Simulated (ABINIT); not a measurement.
# K2S (Fm-3m): G0W0 in ABINIT against the exchange cutoff, part 2 of 2

How does the gap of K2S (Fm-3m) converge in the exchange cutoff?

ABINIT 10.8.3; PBE and many-body steps on it, plane waves. Known limits of the many-body steps: not at the basis limit; coarse k mesh.

So far. Step 2 (Screening, 2×2×2 mesh, 53 bands, screening to 106.1 eV): Local fields lower ε∞ by 18 %. On a Γ-centred mesh this coarse the value itself is usually too large, while a short band sum pulls it down.

**5. 13.2 Ha**

Level of this step: G0W0 on PBE, plane waves, norm-conserving pseudopotentials (ABINIT).

The self-energy is evaluated for the states that the input lists, and the levels follow from it, in one-shot runs by the linearised quasiparticle equation.

run.abi

```
acell 3*1.0 Angstrom
rprim 
  -0.000000000000 3.695500000000 3.695500000000
  3.695500000000 -0.000000000000 3.695500000000
  3.695500000000 3.695500000000 -0.000000000000
ntypat 2
znucl 19 16
natom 3
typat 1 1 2
xred 
  0.250000000000 0.250000000000 0.250000000000
  0.750000000000 0.750000000000 0.750000000000
  0.000000000000 0.000000000000 0.000000000000
pp_dirpath "pseudos"
pseudos "K.upf, S.upf"
ecut 33
ngkpt 2 2 2
nshiftk 1
shiftk 0 0 0
kptopt 1
chksymbreak 0
istwfk *1
occopt 1
irdwfk 1
optdriver 4
nband 53
gwcalctyp 0
ecutsigx 13.2
symsigma 1
nkptgw 2
kptgw 
  0.5000000000 0.5000000000 0.0000000000
  0.0000000000 0.0000000000 0.0000000000
bdgw 
  11 14
  10 15
ecuteps 3.9
irdscr 1
ppmodel 1
indata_prefix "in"
outdata_prefix "out"
tmpdata_prefix "tmp"
```

Started as:

```
$ OMP_NUM_THREADS=1 mpirun -n 4 abinit run.abi > log
```

What it wrote:

```text
.Version 10.8.3 of ABINIT. v10.8.2 released Aug 2026.

 Symmetries : space group Fm -3 m (#225); Bravais cF (face-center cubic)
[... echo of the input left out ...]
== DATASET  1 ==================================================================
-   mpi_nproc: 4, omp_nthreads: 1 (-1 if OMP is not activated)

--- !DatasetInfo
iteration_state: {dtset: 1, }
dimensions: {natom: 3, nkpt: 3, mband: 53, nsppol: 1, nspinor: 1, nspden: 1, mpw: 6218, }
cutoff_energies: {ecut:  33.0, pawecutdg:  -1.0, }
[...]
Band     E0 <VxcDFT>   SigX SigC(E0)      Z dSigC/dE  Sig(E)    E-E0       E
[...]
14   7.147  -8.988  -4.050  -2.662   0.838  -0.194  -7.081   1.907   9.054
       15   7.147  -8.988  -4.050  -2.662   0.838  -0.194  -7.081   1.907   9.054

== END DATASET(S) ==============================================================
================================================================================

 -outvars: echo values of variables after computation  --------
           etotal      0.0000000000E+00
            nband          53
             nkpt           3
          spgroup         225
 [... the other variables as echoed above ...]

 Calculation completed.
```

Elapsed: 4 s, on 4 MPI ranks of Arm Neoverse V2, shared host; peak memory 0.64 GiB.

This step gave:

| Quantity | Value |
| --- | --- |
| G0W0 gap on the points computed | 3.635 eV |
| starting gap on the mesh | 2.395 eV |
| k of the valence top | 0.5, 0.5, 0 |
| k of the conduction bottom | 0, 0, 0 |
| least direct G0W0 gap on the computed points | 3.83 eV |

The gap on the mesh goes from 2.40 eV to 3.64 eV, a correction of +1.24 eV.

**6. 23.1 Ha**

run.abi, as its differences from that of step 5:

```diff
@@ -27,3 +27,3 @@
 gwcalctyp 0
-ecutsigx 13.2
+ecutsigx 23.1
 symsigma 1
```

What it wrote:

```text
.Version 10.8.3 of ABINIT. v10.8.2 released Aug 2026.

 Symmetries : space group Fm -3 m (#225); Bravais cF (face-center cubic)
[... echo of the input left out ...]
== DATASET  1 ==================================================================
-   mpi_nproc: 4, omp_nthreads: 1 (-1 if OMP is not activated)

--- !DatasetInfo
iteration_state: {dtset: 1, }
dimensions: {natom: 3, nkpt: 3, mband: 53, nsppol: 1, nspinor: 1, nspden: 1, mpw: 6218, }
cutoff_energies: {ecut:  33.0, pawecutdg:  -1.0, }
[...]
Band     E0 <VxcDFT>   SigX SigC(E0)      Z dSigC/dE  Sig(E)    E-E0       E
[...]
14   7.147  -8.988  -4.066  -2.662   0.838  -0.194  -7.095   1.893   9.040
       15   7.147  -8.988  -4.066  -2.662   0.838  -0.194  -7.095   1.893   9.040

== END DATASET(S) ==============================================================
================================================================================

 -outvars: echo values of variables after computation  --------
           etotal      0.0000000000E+00
            nband          53
             nkpt           3
          spgroup         225
 [... the other variables as echoed above ...]

 Calculation completed.
```

Elapsed: 4.1 s, on 4 MPI ranks; peak memory 0.71 GiB; 16 s of CPU time.

This step gave:

```
G0W0 gap on the points computed              : 3.635 eV
starting gap on the mesh                     : 2.395 eV
k of the valence top                         : 0.5, 0.5, 0
k of the conduction bottom                   : 0, 0, 0
least direct G0W0 gap on the computed points : 3.830 eV
```

Against the run before, the gap moves by +0.000 eV.

**7. 33 Ha**

run.abi, as its differences from that of step 6:

```diff
@@ -27,3 +27,3 @@
 gwcalctyp 0
-ecutsigx 23.1
+ecutsigx 33
 symsigma 1
```

What it wrote:

```text
.Version 10.8.3 of ABINIT. v10.8.2 released Aug 2026.

 Symmetries : space group Fm -3 m (#225); Bravais cF (face-center cubic)
[... echo of the input left out ...]
== DATASET  1 ==================================================================
-   mpi_nproc: 4, omp_nthreads: 1 (-1 if OMP is not activated)

--- !DatasetInfo
iteration_state: {dtset: 1, }
dimensions: {natom: 3, nkpt: 3, mband: 53, nsppol: 1, nspinor: 1, nspden: 1, mpw: 6218, }
cutoff_energies: {ecut:  33.0, pawecutdg:  -1.0, }
[...]
Band     E0 <VxcDFT>   SigX SigC(E0)      Z dSigC/dE  Sig(E)    E-E0       E
[...]
14   7.147  -8.988  -4.067  -2.662   0.838  -0.194  -7.096   1.892   9.039
       15   7.147  -8.988  -4.067  -2.662   0.838  -0.194  -7.096   1.892   9.039

== END DATASET(S) ==============================================================
================================================================================

 -outvars: echo values of variables after computation  --------
           etotal      0.0000000000E+00
            nband          53
             nkpt           3
          spgroup         225
 [... the other variables as echoed above ...]

 Calculation completed.
```

Wall time 4.2 s (4 MPI ranks); peak memory 0.75 GiB.

This step gave:

- G0W0 gap on the points computed: 3.634 eV
- starting gap on the mesh: 2.395 eV
- k of the valence top: 0.5, 0.5, 0
- k of the conduction bottom: 0, 0, 0
- least direct G0W0 gap on the computed points: 3.829 eV

Against the run before, the gap moves by −0.001 eV.

**8. Side by side**

Times are wall times on 4 MPI ranks of Arm Neoverse V2, shared host, good to a factor of about two. A run's time includes the screening step that it read.

```tsv
run	mesh	bands	screening cutoff (eV)	DFT gap (eV)	gap on the mesh (eV)	direct (eV)	ε∞ used	time
3.3 Ha	2×2×2	53	106.1	2.395	3.588	3.839	3.50	7.4 s
6.6 Ha	2×2×2	53	106.1	2.395	3.629	3.834	3.50	8.1 s
13.2 Ha	2×2×2	53	106.1	2.395	3.635	3.830	3.50	8.2 s
23.1 Ha	2×2×2	53	106.1	2.395	3.635	3.830	3.50	8.3 s
33 Ha	2×2×2	53	106.1	2.395	3.634	3.829	3.50	8.4 s
```

**9. Outcome**

```yaml
3p3_ha: 3.588 eV
6p6_ha: 3.629 eV
13p2_ha: 3.635 eV
23p1_ha: 3.635 eV
33_ha: 3.634 eV
known_limits: not at the basis limit; coarse k mesh
```

In words: The setting moved: exchange cutoff. From 3.3 Ha to 33 Ha the gap moves by +0.05 eV. It holds to 0.03 eV from 6.6 Ha on. Bands and screening cutoff are coupled, so a series along one setting does not show full convergence. Below the screening cutoff the correlation part is cut too. Bands and cutoff are finite, so the gap is not at the basis limit. The miss can reach some tenths of an eV and take either sign; the mesh is an error of its own. In the G0W0 runs levels were corrected at 2 k points alone, so a gap called «on the mesh» is the least over those, and an edge elsewhere would be missed. The 2×2×2 mesh is coarse for this cell, which bears on the long-range parts of exchange and screening.

[Paths, hosts, dates, memory and timing lines, banners, echoed tables and standing remarks are left out of the program output.]

[Logs are printed without paths, hosts, clocks, repeated set-up lines and the standing remarks that a program may print on its own settings, such as how far it seeks lower states.]

[Runs of the session that timed out or met a known fault of the program may be left out.]

[Hosts, paths, dates, database ids (printed as entryN), source tags and the programs' standing remarks are cut or masked in the printed files.]

[G0W0 gaps are taken among the corrected bands and points alone; a level outside them can change the order at an edge.]

[Where the unnamed code stands beside ABINIT at settings called matched, ABINIT's density can come from a denser mesh and the files from another edition; pairs whose starting gaps differed by over 0.03 eV were left out, so agreement reads better than it is.]
